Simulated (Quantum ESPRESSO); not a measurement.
# CeO2: band edges, effective masses and transport

How do electrons and holes move in CeO2? Find the band edges, their curvature and the transport coefficients against doping.

Program: Quantum ESPRESSO 7.5. Level of theory: DFT PBE, scalar-relativistic, plane waves, SSSP efficiency pseudopotentials. Results are calculated unless marked as measured.

**What experiment says.**

“Strengths of covalent bonds in LnO2 determined from O K-edge XANES spectra using a Hubbard model” (2023, pmc:10646950) quotes from earlier work for CeO2, fluorite (bulk CeO2, literature): band gap (O 2p to Ce 4f charge-transfer optical gap, earlier measurement) 3.23 ± 0.05 eV [Literature optical onset of the O 2p to Ce 4f charge-transfer band].

## 1. Set-up

The structure is cubic, space group Fm-3m (No. 225). The conventional cell has a = 5.407 Å, b = 5.407 Å, c = 5.407 Å, α = 90.00°, β = 90.00°, γ = 90.00°. Nearest to Ce lie 8 O at 2.34 Å. Nearest to O lie 4 Ce at 2.34 Å. Farther neighbours and most contacts between anions are not listed.

As a file:

```cif
data_structure
_symmetry_space_group_name_H-M 'P 1'
_symmetry_Int_Tables_number 1
_cell_length_a 3.8235
_cell_length_b 3.8235
_cell_length_c 3.8235
_cell_angle_alpha 60.000
_cell_angle_beta 60.000
_cell_angle_gamma 60.000
_cell_volume 39.53
loop_
_atom_site_label
_atom_site_type_symbol
_atom_site_fract_x
_atom_site_fract_y
_atom_site_fract_z
_atom_site_occupancy
Ce1 Ce 0.00000 0.00000 0.00000 1
O2 O 0.25000 0.25000 0.25000 1
O3 O 0.75000 0.75000 0.75000 1
```

## 2. A first look on a coarse mesh

A coarse mesh with broad smearing shows cheaply whether there is a gap and how far the cell is from rest. The later settings follow from it.

Contents of probe.in:

```
&CONTROL
  calculation = 'scf'
  prefix      = 'x'
  outdir      = './tmp'
  pseudo_dir  = './pseudo'
  tprnfor     = .true.
  tstress     = .true.
  verbosity   = 'high'
/
&SYSTEM
  ibrav       = 0
  nat         = 3
  ntyp        = 2
  ecutwfc     = 60.0
  ecutrho     = 480.0
  occupations = 'smearing'
  smearing    = 'gaussian'
  degauss     = 0.01
/
&ELECTRONS
  conv_thr         = 1.0d-07
  mixing_beta      = 0.7
  electron_maxstep = 100
/
ATOMIC_SPECIES
 Ce    140.1160  Ce.upf
 O      15.9990  O.upf
CELL_PARAMETERS angstrom
     0.000000000    2.703650000    2.703650000
     2.703650000    0.000000000    2.703650000
     2.703650000    2.703650000    0.000000000
ATOMIC_POSITIONS crystal
 Ce     0.000000000   0.000000000   0.000000000
 O      0.250000000   0.250000000   0.250000000
 O      0.750000000   0.750000000   0.750000000
K_POINTS automatic
 6 6 6 0 0 0
```

Launch:

```console
OMP_NUM_THREADS=1 mpirun -n 4 pw.x -nk 4 -in probe.in > probe.out
```

The program printed:

```text
Program PWSCF v.7.5

     This program is part of the open-source Quantum ESPRESSO suite
     for quantum simulation of materials; please cite
         "P. Giannozzi et al., J. Phys.:Condens. Matter 21 395502 (2009);
         "P. Giannozzi et al., J. Phys.:Condens. Matter 29 465901 (2017);
         "P. Giannozzi et al., J. Chem. Phys. 152 154105 (2020);
     in publications or presentations arising from this work. More details at

     file Ce.upf: wavefunction(s)  6S 0P 5D 0D 4F 0F renormalized
     file O.upf: wavefunction(s)  2P renormalized
     Message from routine setup:
     using ibrav=0 with symmetry is DISCOURAGED, use correct ibrav instead

     G-vector sticks info
     --------------------
     sticks:   dense  smooth     PW     G-vecs:    dense   smooth      PW
     Sum        1735     859    253                47447    16625    2733

     Using Slab Decomposition

     bravais-lattice index     =            0
     lattice parameter (alat)  =       7.2254  a.u.
     unit-cell volume          =     266.7338 (a.u.)^3
     number of atoms/cell      =            3
     number of atomic types    =            2
     number of electrons       =        24.00
     number of Kohn-Sham states=           16
     kinetic-energy cutoff     =      60.0000  Ry
     charge density cutoff     =     480.0000  Ry
     scf convergence threshold =      1.0E-07
     mixing beta               =       0.7000
     number of iterations used =            8  plain     mixing
     Exchange-correlation= SLA  PW   PBX  PBC
                           (   1   4   3   4   0   0   0)

     celldm(1)=   7.225441  celldm(2)=   0.000000  celldm(3)=   0.000000
     celldm(4)=   0.000000  celldm(5)=   0.000000  celldm(6)=   0.000000

     crystal axes: (cart. coord. in units of alat)
               a(1) = (   0.000000   0.707107   0.707107 )
               a(2) = (   0.707107   0.000000   0.707107 )
               a(3) = (   0.707107   0.707107   0.000000 )

     reciprocal axes: (cart. coord. in units 2 pi/alat)
               b(1) = ( -0.707107  0.707107  0.707107 )
               b(2) = (  0.707107 -0.707107  0.707107 )
               b(3) = (  0.707107  0.707107 -0.707107 )

     PseudoPot. # 1 for Ce read from file:
     ./pseudo/Ce.upf
     Pseudo is Projector augmented-wave + core cor, Zval = 12.0
     Shape of augmentation charge: BESSEL
     Using radial grid of 1102 points,  8 beta functions with:
                l(1) =   0
                l(2) =   0
                l(3) =   1
                l(4) =   1
                l(5) =   2
                l(6) =   2
                l(7) =   3
                l(8) =   3
     Q(r) pseudized with 0 coefficients

     PseudoPot. # 2 for O  read from file:
     ./pseudo/O.upf
     Pseudo is Projector augmented-wave + core cor, Zval =  6.0
     Shape of augmentation charge: BESSEL
     Using radial grid of 1095 points,  4 beta functions with:
                l(1) =   0
                l(2) =   0
                l(3) =   1
                l(4) =   1
     Q(r) pseudized with 0 coefficients

     atomic species   valence    mass     pseudopotential
     Ce               12.00   140.11600     Ce( 1.00)
     O                 6.00    15.99900     O ( 1.00)

     48 Sym. Ops., with inversion, found

                                    s                        frac. trans.

      isym =  1     identity

 cryst.   s( 1) = (     1          0          0      )
                  (     0          1          0      )
                  (     0          0          1      )

 cart.    s( 1) = (  1.0000000 -0.0000000  0.0000000 )
                  ( -0.0000000  1.0000000  0.0000000 )
                  ( -0.0000000  0.0000000  1.0000000 )

      isym =  2     180 deg rotation - cart. axis [0,0,1]

 cryst.   s( 2) = (     0          1         -1      )
                  (     1          0         -1      )
                  (     0          0         -1      )

 cart.    s( 2) = ( -1.0000000  0.0000000  0.0000000 )
                  (  0.0000000 -1.0000000  0.0000000 )
                  (  0.0000000 -0.0000000  1.0000000 )

      isym =  3     180 deg rotation - cart. axis [0,1,0]

 cryst.   s( 3) = (     0         -1          1      )
                  (     0         -1          0      )
                  (     1         -1          0      )

 cart.    s( 3) = ( -1.0000000 -0.0000000 -0.0000000 )
                  (  0.0000000  1.0000000 -0.0000000 )
                  (  0.0000000  0.0000000 -1.0000000 )

      isym =  4     180 deg rotation - cart. axis [1,0,0]

 cryst.   s( 4) = (    -1          0          0      )
                  (    -1          0          1      )
                  (    -1          1          0      )

 cart.    s( 4) = (  1.0000000  0.0000000 -0.0000000 )
                  ( -0.0000000 -1.0000000 -0.0000000 )
                  ( -0.0000000 -0.0000000 -1.0000000 )

      isym =  5     180 deg rotation - cart. axis [1,1,0]

 cryst.   s( 5) = (    -1          0          1      )
[...]
cart.    s( 5) = ( -0.0000000  1.0000000 -0.0000000 )
[...]
isym =  6     180 deg rotation - cart. axis [1,-1,0]

 cryst.   s( 6) = (     0         -1          0      )
[...]
cart.    s( 6) = (  0.0000000 -1.0000000 -0.0000000 )
[...]
isym =  7      90 deg rotation - cart. axis [0,0,-1]

 cryst.   s( 7) = (     0          1          0      )
[...]
cart.    s( 7) = (  0.0000000  1.0000000  0.0000000 )
[...]
isym =  8      90 deg rotation - cart. axis [0,0,1]

 cryst.   s( 8) = (     1          0         -1      )
[...]
cart.    s( 8) = ( -0.0000000 -1.0000000  0.0000000 )
[...]
isym =  9     180 deg rotation - cart. axis [1,0,1]

 cryst.   s( 9) = (    -1          1          0      )
[...]
cart.    s( 9) = (  0.0000000  0.0000000  1.0000000 )
[...]
isym = 10     180 deg rotation - cart. axis [-1,0,1]

 cryst.   s(10) = (     0          0         -1      )
[...]
cart.    s(10) = ( -0.0000000  0.0000000 -1.0000000 )
[...]
isym = 11      90 deg rotation - cart. axis [0,1,0]

 cryst.   s(11) = (     0          0          1      )
[...]
cart.    s(11) = ( -0.0000000 -0.0000000  1.0000000 )
[...]
isym = 12      90 deg rotation - cart. axis [0,-1,0]

 cryst.   s(12) = (     1         -1          0      )
[...]
occupation numbers
     1.0000   1.0000   1.0000   1.0000   1.0000   1.0000   1.0000   1.0000
     1.0000   1.0000   1.0000   1.0000   0.0000   0.0000   0.0000   0.0000

          k = 0.2357 0.0000-0.0000 (  2077 PWs)   bands (ev):

[...]
occupation numbers
[...]
k = 0.3536 0.1179-0.1179 (  2090 PWs)   bands (ev):

[...]
occupation numbers
[...]
k =-0.2357-0.4714 0.4714 (  2092 PWs)   bands (ev):

[...]
occupation numbers
[...]
k =-0.1179-0.3536 0.3536 (  2090 PWs)   bands (ev):

[...]
occupation numbers
[...]
k = 0.0000-0.2357 0.2357 (  2083 PWs)   bands (ev):

[...]
occupation numbers
[...]
k = 0.4714 0.0000-0.0000 (  2080 PWs)   bands (ev):

[...]
occupation numbers
[...]
k =-0.1179-0.5893 0.5893 (  2092 PWs)   bands (ev):

[...]
occupation numbers
[...]
k =-0.0000-0.4714 0.4714 (  2121 PWs)   bands (ev):

[...]
occupation numbers
[...]
k =-0.7071 0.0000 0.0000 (  2100 PWs)   bands (ev):

[...]
occupation numbers
[...]
k =-0.2357-0.4714 0.7071 (  2092 PWs)   bands (ev):

[...]
occupation numbers
[...]
k =-0.1179-0.3536 0.5893 (  2100 PWs)   bands (ev):

   -21.1559  -7.1273  -6.6888  -4.0683  -2.1594  -1.6660   8.3300   8.6180
     9.1777   9.9459  10.1516  10.7440  13.0214  13.1435  13.2178  13.3154

     occupation numbers
     1.0000   1.0000   1.0000   1.0000   1.0000   1.0000   1.0000   1.0000
     1.0000   1.0000   1.0000   1.0000   0.0000   0.0000   0.0000   0.0000

          k =-0.7071 0.2357 0.0000 (  2114 PWs)   bands (ev):

   -21.1377  -7.4356  -6.3803  -4.1954  -2.6834  -1.0752   7.6513   9.1544
     9.8707  10.0473  10.2417  10.3453  13.0485  13.1282  13.1390  13.2916

     occupation numbers
     1.0000   1.0000   1.0000   1.0000   1.0000   1.0000   1.0000   1.0000
     1.0000   1.0000   1.0000   1.0000   0.0000   0.0000   0.0000   0.0000

     the Fermi energy is    12.0036 ev

!    total energy              =    -565.83845440 Ry
     total all-electron energy =      -783.532239 Ry
     estimated scf accuracy    <       0.00000002 Ry
     smearing contrib. (-TS)   =      -0.00000000 Ry
     internal energy E=F+TS    =    -565.83845440 Ry

     The total energy is F=E-TS. E is the sum of the following terms:
     one-electron contribution =     -10.41770667 Ry
     hartree contribution      =      24.36288537 Ry
     xc contribution           =     -28.80746264 Ry
     ewald contribution        =    -127.19791849 Ry
     one-center paw contrib.   =    -423.77825197 Ry
      -> PAW hartree energy AE =      43.03173751 Ry
      -> PAW hartree energy PS =     -42.85861115 Ry
      -> PAW xc energy AE      =    -416.83521938 Ry
      -> PAW xc energy PS      =      11.92427702 Ry
      -> total E_H with PAW    =      24.53601173 Ry
      -> total E_XC with PAW   =    -433.71840499 Ry

     convergence has been achieved in  40 iterations

     Forces acting on atoms (cartesian axes, Ry/au):

     atom    1 type  1   force =    -0.00000000   -0.00000000    0.00000000
     atom    2 type  2   force =     0.00000000    0.00000000    0.00000000
     atom    3 type  2   force =     0.00000000    0.00000000    0.00000000
     The non-local contrib.  to forces
     atom    1 type  1   force =     0.00000000    0.00000000    0.00000000
     atom    2 type  2   force =    -0.00000000    0.00000000    0.00000000
     atom    3 type  2   force =     0.00000000   -0.00000000   -0.00000000
     The ionic contribution  to forces
     atom    1 type  1   force =    -0.00000000   -0.00000000   -0.00000000
     atom    2 type  2   force =    -0.00000000    0.00000000   -0.00000000
     atom    3 type  2   force =    -0.00000000    0.00000000   -0.00000000
     The local contribution  to forces
     atom    1 type  1   force =     0.00000000    0.00000000    0.00000000
     atom    2 type  2   force =     0.00000000    0.00000000    0.00000000
     atom    3 type  2   force =     0.00000000    0.00000000    0.00000000
     The core correction contribution to forces
     atom    1 type  1   force =     0.00000000    0.00000000   -0.00000000
     atom    2 type  2   force =    -0.00000000    0.00000000    0.00000000
     atom    3 type  2   force =    -0.00000000    0.00000000    0.00000000
     The Hubbard contrib.    to forces
     atom    1 type  1   force =     0.00000000    0.00000000    0.00000000
     atom    2 type  2   force =     0.00000000    0.00000000    0.00000000
     atom    3 type  2   force =     0.00000000    0.00000000    0.00000000
     The SCF correction term to forces
     atom    1 type  1   force =    -0.00000000    0.00000000    0.00000000
     atom    2 type  2   force =    -0.00000000   -0.00000000    0.00000000
     atom    3 type  2   force =    -0.00000000    0.00000000    0.00000000

     Total force =     0.000000     Total SCF correction =     0.000000

     Computing stress (Cartesian axis) and pressure

          total   stress  (Ry/bohr**3)                   (kbar)     P=       63.43
   0.00043119  -0.00000000  -0.00000000           63.43       -0.00       -0.00
  -0.00000000   0.00043119   0.00000000           -0.00       63.43        0.00
  -0.00000000   0.00000000   0.00043119           -0.00        0.00       63.43

     kinetic stress (kbar)  20579.49      0.00      0.00
                                0.00  20579.49      0.00
                                0.00      0.00  20579.49

     local   stress (kbar)  -6922.12      0.00      0.00
                                0.00  -6922.12      0.00
                                0.00      0.00  -6922.12

     nonloc. stress (kbar)  10100.57     -0.00     -0.00
                               -0.00  10100.57      0.00
                               -0.00     -0.00  10100.57

     hartree stress (kbar)   4478.75     -0.00      0.00
                               -0.00   4478.75      0.00
                                0.00      0.00   4478.75

     exc-cor stress (kbar)  -2379.04      0.00     -0.00
                                0.00  -2379.04     -0.00
                               -0.00     -0.00  -2379.04

     corecor stress (kbar)  -2410.79      0.00     -0.00
                                0.00  -2410.79     -0.00
                               -0.00     -0.00  -2410.79

     ewald   stress (kbar) -23383.44      0.00      0.00
                                0.00 -23383.44      0.00
                                0.00      0.00 -23383.44

     hubbard stress (kbar)      0.00      0.00      0.00
                                0.00      0.00      0.00
                                0.00      0.00      0.00

     DFT-D   stress (kbar)      0.00      0.00      0.00
[...]
XDM     stress (kbar)      0.00      0.00      0.00
[...]
dft-nl  stress (kbar)      0.00      0.00      0.00
                                0.00      0.00      0.00
                                0.00      0.00      0.00

     TS-vdW  stress (kbar)      0.00      0.00      0.00
                                0.00      0.00      0.00
                                0.00      0.00      0.00

     MDB     stress (kbar)      0.00      0.00      0.00
                                0.00      0.00      0.00
                                0.00      0.00      0.00

     3D-RISM stress (kbar)      0.00      0.00      0.00
                                0.00      0.00      0.00
                                0.00      0.00      0.00

     Writing all to output data dir ./tmp/x.save/ :
     XML data file, charge density, pseudopotentials, collected wavefunctions

   JOB DONE.
```

It took 33 s on 4 MPI ranks of Intel Xeon Platinum 8488C (Sapphire Rapids), shared host; peak memory 0.19 GiB.

Numbers from this step:

```yaml
free_energy: -7698.6244 eV
energy_per_atom: -2566.2081 eV
volume_per_atom: 13.18 Å³
pressure: 6.343 GPa
gap_on_the_ground_state_mesh: 2.069 eV
```

The cell starts compressed (6.3 GPa), and the mesh shows a gap of 2.07 eV.

[end of part 1 of 6]

[Launcher and loader lines and one remark on files are left out of these logs.]

[Logs are printed without paths, hosts, clocks, repeated set-up lines and the standing remarks that a program may print on its own settings, such as how far it seeks lower states.]

[Hosts, paths, dates, database ids (printed as entryN), source tags and the programs' standing remarks are cut or masked in the printed files.]
